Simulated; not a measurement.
# Al_i (4-fold void) in AlN (F-43m), charge +2, part 2 of 2

Wanted: the geometry of Al_i (4-fold void) at charge +2 in AlN (F-43m), and the states that it brings. We take a cell of 54 host atoms with 1 Al put in.

Plane-wave PAW DFT, r2SCAN and PBEsol; relaxation and single points of a defect supercell at fixed charge in a uniform background.

So far: The structure; Relaxation, r2SCAN.

## (3) Single point on the relaxed structure

Level of this step: plane-wave PAW DFT, r2SCAN; single point of a charged defect supercell on the structure relaxed with r2SCAN; PAW set soft_1.

The relaxed structure is kept and the sampling changed to a 2×2×2 shifted mesh. This run also reports how far each state near the gap is spread, and the spin density at the nuclei.

The sampling is now a 2×2×2 shifted mesh.

Contents of qp2_M1.point/input.yaml:

```yaml
crystal:
  checkpoint: "../qp2_M1.relax.run"
  host: checkpoint
total_charge: 2
basis:
  ecutwfc: 500
  xc_grid: 2
hamiltonian:
  xc: r2scan
  pseudopotentials: { kind: paw, paw: { folder: soft_1 } }
kpoints:
  mp_grid: { grid: [2, 2, 2], shift: [0.5, 0.5, 0.5] }
magnetization:
  spin_polarized: true
  initial_magnetization: 1
  spin_locking: { lock_magnetization: hard }
scf:
  occupations: { method: fermi_dirac, width: 0.01 }
  max_iter: 100
output:
  forces: true
  eigenvalues: true
  charged_corrections:
    epsilon: 4.64
    static_epsilon: 8.51
    defect_position: [0.25, 0.916667, 0.25]
  eigenstates: { localisation: true }
  populations: true
  efg: {}
checkpoint:
  read: "../qp2_M1.relax.run"
  write: "../qp2_M1.point.run"
  compress: false
  write_wavefunctions: false
  write_every: 100000
```

Launch:

```
$ dft run input.yaml --threads 4 --pin off --max-ram 7536MiB --backend cpu --events-out ev --progress --plain --runs-dir out
```

Numbers of over 12 decimals in the logs are rounded to 6 here.

Log:

```text
[...]
crystal.checkpoint: the structure is that of <dir>, a `relax` run, at its step 18: its result, under r2scan at a charge of 2 e; 55 atoms read, 0 with a starting moment; crystal.structure_sha256 for this input is
[...]
Crystal: 55 atoms, lattice volume = 563.102 Å³
Basis set: ecut = 500 eV, 14331 PW (Γ), exchange–correlation on 144×144×144 points (8 copies of the dense FFT grid, shifted against one another)
Bands: 164, of which v1, the nominal top of the filled ones, is band 109 counted from 1 (108 counted from 0)
Symmetry: 1 space group operations
[...]
k-points: 4 of 8 (time reversal used)
[...]
Stability of the state it starts from, as read at its close in the collinear treatment: not read, because the mixer in use, unlike msr1, does not test its closes by its own steps (another_mixer); its run was given moments
Starting moments: Σ|m| = 1 μB on 55 of 55 sites; this step starts from the density that it was given
[...]
SCF iter  10: F=-25619.060860 eV  HF=-25619.060860 eV  |F-HF|=7.17e-10  |Δ(HF+E_count)|=   9.97e-9  Δρ=7.91e-7 (↑7.91e-7 ↓7.61e-7)  dr2=9.05e-9  dr2_τ=1.30e-10  dr2_m=3.54e-10  M=1.000 μB ∫|m|=1.085 μB  ethr=2.56e-11  ⟨swp⟩=3.0  Hψ=2803  notcnv=0
SCF 1 converged in 10 iterations: F = -25619.060860 eV  dr2 = 9.05e-9
[...]
this state was not tested for a lower state beside it, because the mixer in use, unlike msr1, does not test its closes by its own steps (another_mixer; see scf.mixing.algorithm and scf.lower_state_search)
SCF converged after 10 iterations
Magnetization: 1.0000 μB (109.0000 up, 108.0000 down)
Absolute magnetization: 1.0907 μB (∫|ρ↑−ρ↓|, with the PAW one-centre terms)
[...]
Per-site moments (μB) at R_I (Å): [(0.00626198, 0.772562), (0.030148, 0.774970), (0.00103627, 0.728829), [... 52 left out ...]
Free energy (F): -25619.060860 eV
[...]
Internal energy: -25619.060860 eV  (E = F + TS)
E sigma→0 (E₀):  -25619.060860 eV
Fermi energy:    10.462877 (↑ 10.615389, ↓ 9.020216) eV
[...]
--- Forces (eV/Å), atoms counted from 1 ---
  atom   1  Al     0.11012718    -0.01894131    -0.02283117
  atom   2  N     -0.02819551    -0.10754542    -0.01051163
  atom   3  Al     0.07155603     0.02194711    -0.01187582
  atom   4  N      0.02641563    -0.01293001    -0.00384678
  [... 11 atoms left out ...]
  atom  16  N     -0.01518021    -0.01575453    -0.02553849
  [... 3 atoms left out ...]
  atom  20  N     -0.10087428    -0.10083244    -0.04362658
  atom  21  Al     0.07832879     0.08010773     0.02624706
  [... 10 atoms left out ...]
  atom  32  N     -0.10899453    -0.02774695    -0.01188050
  atom  33  Al     0.02093770     0.07167717    -0.00966479
  atom  34  N     -0.01292581     0.02523876    -0.00316110
  [... 20 atoms left out ...]
  atom  55  Al     0.00503488     0.00376710     0.04189135
  max |Σ_I F_I| component: 3.98e-3 eV/Å
--- PAW observables at the nuclei: V_zz in 10²¹ V/m², potentials from the cell's mean, atoms counted from 1 ---
  [... 2 lines on atoms farther from the defect left out ...]
  atom   2  N  V_zz =    +1.653317   η = 0.9799   by run symmetry: allowed
            electrostatic potential = -515.840718 V   contact ρ = 1411.518103 e/Å³   contact ρ_s (e/Å³): all electrons +0.359895, valence +0.389581
  atom   3  Al V_zz =    -4.472105   η = 0.4606   by run symmetry: allowed
[...]
atom   4  N  V_zz =    -1.770772   η = 0.9105   by run symmetry: allowed
[...]
atom  16  N  V_zz =    +1.039983   η = 0.6252   by run symmetry: allowed
[...]
atom  20  N  V_zz =    +1.137056   η = 0.4389   by run symmetry: allowed
[...]
atom  21  Al V_zz =    -5.499761   η = 0.2088   by run symmetry: allowed
[...]
atom  32  N  V_zz =    +1.651336   η = 0.9814   by run symmetry: allowed
[...]
atom  33  Al V_zz =    -4.475785   η = 0.4615   by run symmetry: allowed
[...]
atom  34  N  V_zz =    -1.771938   η = 0.9089   by run symmetry: allowed
[...]
atom  55  Al V_zz =    -2.736408   η = 0.1357   by run symmetry: allowed
[...]
--- Charged-cell corrections in eV (Makov–Payne, q = +2.000 e, ε = 4.640 of the electrons, 8.510 with the ions) ---
[...]
E_corr1          = +2.170906  (monopole, q²α_M/2εL)
  F Makov-Payne    = n/a  (the rows are of the electrons' constant alone; dft place-levels tells what screens the charge)
[...]
--- Band table (eV; the first three rows and the last of 8) ---
[...]
[... further k-points left out ...]
--- Löwdin populations: 55 sites ---
  site symbol       q [e]    m [muB]
     0     Al      1.9085     0.0514
     1      N      5.9821     0.0394
     2     Al      1.8737     0.0084
     3      N      5.9758     0.0025
  [... 11 atoms left out ...]
    15      N      5.9983     0.0011
  [... 3 atoms left out ...]
    19      N      6.0223    -0.0002
    20     Al      1.8685     0.0033
  [... 10 atoms left out ...]
    31      N      5.9821     0.0394
    32     Al      1.8736     0.0084
    33      N      5.9758     0.0025
  [... 20 atoms left out ...]
    54     Al      1.8936     0.0065
  spilling = 0.008549 (of n_electrons = 217.000000)
```

It took 90 s on 4 threads of Arm Neoverse V2, shared host; peak memory 2.9 GiB.

In the SCF lines HF is the Harris–Foulkes energy and dr2 the Hartree energy of the density residual, in eV; the loop may stop once dr2 is under the threshold and the program's other checks hold. Hψ counts applications of the Hamiltonian.

Under r2SCAN at a 2×2×2 shifted mesh the largest force component on this structure is 0.11 eV/Å, so it isn't at rest in these settings.

From eigenstates.tsv, first k-point; energies on the run's zero. The participation number counts the atoms that a state is spread over, of 55; bands count from 0.

| spin | band | energy (eV) | occupation | participation | largest share on | share |
| --- | --- | --- | --- | --- | --- | --- |
| down | 102 | 6.636 | 1.00 | 27.2 | N8 | 0.06 |
| down | 103 | 6.676 | 1.00 | 27.3 | N30 | 0.07 |
| down | 104 | 6.690 | 1.00 | 23.4 | N20 | 0.10 |
| down | 105 | 6.705 | 1.00 | 28.0 | N46 | 0.08 |
| down | 106 | 6.920 | 1.00 | 23.5 | N48 | 0.10 |
| down | 107 | 6.951 | 1.00 | 24.2 | N48 | 0.10 |
| down | 108 | 11.463 | 0.00 | 19.9 | Al19 | 0.16 |
| down | 109 | 11.826 | 0.00 | 38.4 | Al55 | 0.07 |
| down | 110 | 12.058 | 0.00 | 46.8 | Al33 | 0.04 |
| down | 111 | 12.072 | 0.00 | 46.5 | Al3 | 0.04 |
| down | 112 | 12.433 | 0.00 | 35.2 | Al19 | 0.09 |
| up | 103 | 6.664 | 1.00 | 27.5 | N30 | 0.06 |
| up | 104 | 6.678 | 1.00 | 21.4 | N20 | 0.12 |
| up | 105 | 6.690 | 1.00 | 29.6 | N46 | 0.08 |
| up | 106 | 6.904 | 1.00 | 24.2 | N48 | 0.09 |
| up | 107 | 6.940 | 1.00 | 23.7 | N48 | 0.10 |
| up | 108 | 9.804 | 1.00 | 9.6 | Al19 | 0.26 |
| up | 109 | 11.789 | 0.00 | 35.1 | Al55 | 0.09 |
| up | 110 | 12.011 | 0.00 | 45.1 | Al33 | 0.04 |
| up | 111 | 12.047 | 0.00 | 46.7 | Al3 | 0.04 |
| up | 112 | 12.221 | 0.00 | 45.0 | Al21 | 0.05 |
| up | 113 | 12.668 | 0.00 | 50.8 | Al55 | 0.03 |

Under r2SCAN at the first k-point of a 2×2×2 shifted mesh, the highest filled state is spin up, spread over 10 of 55 atoms, and the lowest empty one, 1.66 eV above it, is spin down, spread over 20 of 55 atoms.

Valence electrons by atom (Löwdin), nearest atoms first, with the excess over far atoms of the same element, which can also hold differences between inequivalent host sites (the log counts sites from 0):

| atom | distance from the centre (Å) | electrons | excess |
| --- | --- | --- | --- |
| Al55 | 0.47 | 1.894 | 0.034 |
| N32 | 2.02 | 5.982 | -0.048 |
| N2 | 2.02 | 5.982 | -0.048 |
| N34 | 2.05 | 5.976 | -0.055 |
| N4 | 2.05 | 5.976 | -0.055 |
| Al33 | 2.06 | 1.874 | 0.014 |
| Al3 | 2.06 | 1.874 | 0.014 |
| N16 | 2.20 | 5.998 | -0.032 |

The largest moments in the atoms' spheres: Al19 0.04, N36 0.04, N6 0.04, N24 0.03, N14 0.03, N32 0.03 μB.

Contact couplings A = (2/3) μ0 ge μB gN μN ρs / (2S h), for each element's most abundant magnetic isotope:

| atom | isotope | distance from the centre (Å) | contact spin density (e/Å³) | A (MHz) |
| --- | --- | --- | --- | --- |
| Al19 | 27Al | 2.46 | 2.66 | 459.6 |
| N36 | 14N | 4.82 | 0.503 | 24.1 |
| N6 | 14N | 4.82 | 0.503 | 24.1 |
| N24 | 14N | 3.93 | 0.361 | 17.3 |
| N32 | 14N | 2.02 | 0.360 | 17.2 |
| N2 | 14N | 2.02 | 0.360 | 17.2 |
| N14 | 14N | 3.85 | 0.313 | 15.0 |
| Al35 | 27Al | 3.61 | 0.0846 | 14.6 |
| Al5 | 27Al | 3.61 | 0.0846 | 14.6 |
| Al55 | 27Al | 0.47 | 0.0683 | 11.8 |

## (4) Single point on the relaxed structure, PBEsol

PBEsol on the same structure is run to see how far the result rests on the functional, though not on the errors that semilocal functionals share.

Contents of qp2_M1.pbesol/input.yaml:

```yaml
crystal:
  checkpoint: "../qp2_M1.relax.run"
  host: checkpoint
total_charge: 2
basis:
  ecutwfc: 420
  xc_grid: 2
hamiltonian:
  xc: pbesol
  pseudopotentials: { kind: paw, paw: { folder: soft_1 }, xc_functional: pbe }
kpoints:
  mp_grid: { grid: [2, 2, 2], shift: [0.5, 0.5, 0.5] }
magnetization:
  spin_polarized: true
  initial_magnetization: 1
  spin_locking: { lock_magnetization: hard }
scf:
  occupations: { method: fermi_dirac, width: 0.01 }
  max_iter: 100
output:
  forces: true
  eigenvalues: true
  charged_corrections:
    epsilon: 4.64
    static_epsilon: 8.51
    defect_position: [0.25, 0.916667, 0.25]
checkpoint:
  write: "../qp2_M1.pbesol.run"
  compress: false
  write_wavefunctions: false
  write_every: 100000
```

Log:

```text
[...]
Crystal: 55 atoms, lattice volume = 563.102 Å³
Basis set: ecut = 420 eV, 10969 PW (Γ), exchange–correlation on 128×128×128 points (8 copies of the dense FFT grid, shifted against one another)
Bands: 164, of which v1, the nominal top of the filled ones, is band 109 counted from 1 (108 counted from 0)
Symmetry: 1 space group operations
[...]
k-points: 4 of 8 (time reversal used)
[...]
Starting moments: Σ|m| = 1 μB on 55 of 55 sites
[...]
SCF iter   1: F=—  HF=-25037.749556 eV  |F-HF|=—  |Δ(HF+E_count)|=         —  Δρ=7.04e-2 (↑7.01e-2 ↓7.04e-2)  dr2=1.36e2  dr2_m=1.19e-1  M=1.000 μB ∫|m|=1.005 μB  β_m=0.30  ethr=3.10e-3  ⟨swp⟩=5.2  Hψ=5354  notcnv=0  defer=260
[...]
--- Forces (eV/Å), atoms counted from 1 ---
  atom   1  Al     0.26816637    -0.12862918    -0.13622029
  atom   2  N     -0.10549819    -0.18482910    -0.04526543
  atom   3  Al     0.10335333     0.03959716    -0.06256758
  atom   4  N     -0.01875120    -0.01293478     0.01604371
  [... 11 atoms left out ...]
  atom  16  N     -0.02753706    -0.02826268    -0.01633743
  [... 3 atoms left out ...]
  atom  20  N     -0.11862062    -0.11860257     0.04087776
  atom  21  Al     0.15212975     0.15374491    -0.02743691
  [... 10 atoms left out ...]
  atom  32  N     -0.18639285    -0.10494813    -0.04673126
  atom  33  Al     0.03868323     0.10347212    -0.06050523
  atom  34  N     -0.01285761    -0.01985838     0.01678923
  [... 20 atoms left out ...]
  atom  55  Al     0.01894469     0.01759527    -0.04715639
  max |Σ_I F_I| component: 1.10e-5 eV/Å
[...]
E_corr1          = +2.170906  (monopole, q²α_M/2εL)
[...]
--- Band table (eV; the first three rows and the last of 8) ---
[...]
[... further k-points left out ...]
[key lines of the parts left out:]
SCF converged after 10 iterations
Magnetization: 1.0000 μB (109.0000 up, 108.0000 down)
Free energy (F): -24995.462608 eV
Fermi energy:    10.152672 (↑ 10.375097, ↓ 8.777199) eV
```

Elapsed: 44 s, on 4 threads; peak memory 2.1 GiB.

Under PBEsol at a 2×2×2 shifted mesh the largest force component on this structure is 0.27 eV/Å, so it isn't at rest in these settings. Filled and empty levels lie 0.58 eV apart.

The atoms' spheres hold 0.27 of the 1 μB, none over 0.04 μB.

From the caveats of place-levels on the r2SCAN run of this state at a 2×2×2 shifted mesh, each cut to its opening words:

- charge +2 (1 μB): it parts from the run at its places by a charge that spreads by about 2.8 Å along one vector (1.3 Å or more is wide), by its potential at epsilon 4.64, taken [...]
- charge +2 (1 μB): its alignment with the host at atomic sites is doubtful: the mean over the far sites moves by -0.0689 eV from their farther parts to their nearer, more than [...]
- charge +2 (1 μB): its sublattices stand up to 0.0058 Å off the host's, which by the two runs' forces adds about +0.02 eV to its energy against the host's, and moves the band [...]
- charge +2 (1 μB): flagged: stability check not made

## (5) Outcome

- charge: +2
- total moment: 1.00 μB, locked in the input
- energy gained in the first finished relaxation of this state as set up: 10.21 eV, from the start as set up
- largest displacement from the places given at the start (r2SCAN): 0.85 Å
- neighbours of Al55 (r2SCAN): N 1.81, N 1.99, N 1.99, N 2.18, N 2.18, Al 2.18, Al 2.24 Å
- highest filled state at the first k-point: spin up, spread over 10 of 55 atoms
- lowest empty state at the first k-point: 1.66 eV above it, spin down, spread over 20 of 55 atoms

At charge +2 the cell relaxes by 10.21 eV from its start (a figure that depends in part on that start) in its first finished relaxation; after the last one (r2SCAN) atoms stand up to 0.85 Å from the places given at the start; at the first k-point the highest filled state is spread over 10 of 55 atoms and the lowest empty one lies 1.66 eV above it. place-levels (r2SCAN) holds charge +2 at 1 μB, and puts (+3/+2) at 2.69 eV and (+2/+1) at 4.35 eV (no change of the lowest state) above the valence top, with a gap of 3.92 eV. The energy fell by 10.208 eV from the randomly displaced start; against the sites as typed, Al19 ends farthest off, by 0.85 Å. Under r2SCAN at a 2×2×2 shifted mesh the largest force component on this structure is 0.11 eV/Å, so it isn't at rest in these settings. Against a neutral run at the same places, place-levels reads the difference in charge as wide (2.80 Å where it is widest against the cell, wide from 1.31 Å); the carrier so read can be that of either run. Under r2SCAN the spin or a carrier reads as spread out; as far as it is, those hyperfine couplings shrink as the cell grows and aren't those of a centre alone. Limits: r2SCAN makes the gap too small and tends to spread out bound carriers; force components of up to 0.11 eV/Å remain in a run at the final settings.

[Logs are printed without paths, hosts, clocks, repeated set-up lines and the standing remarks that a program may print on its own settings, such as how far it seeks lower states.]

[Hosts, paths, dates, database ids (printed as entryN), source tags and the programs' standing remarks are cut or masked in the printed files.]

[A defect's name tells the site on which it was built; relaxed atoms can leave that site.]

[For some hosts the program warned that the k-mesh of the response run may be too coarse for force constants and the static dielectric constant; such warnings are not shown here.]
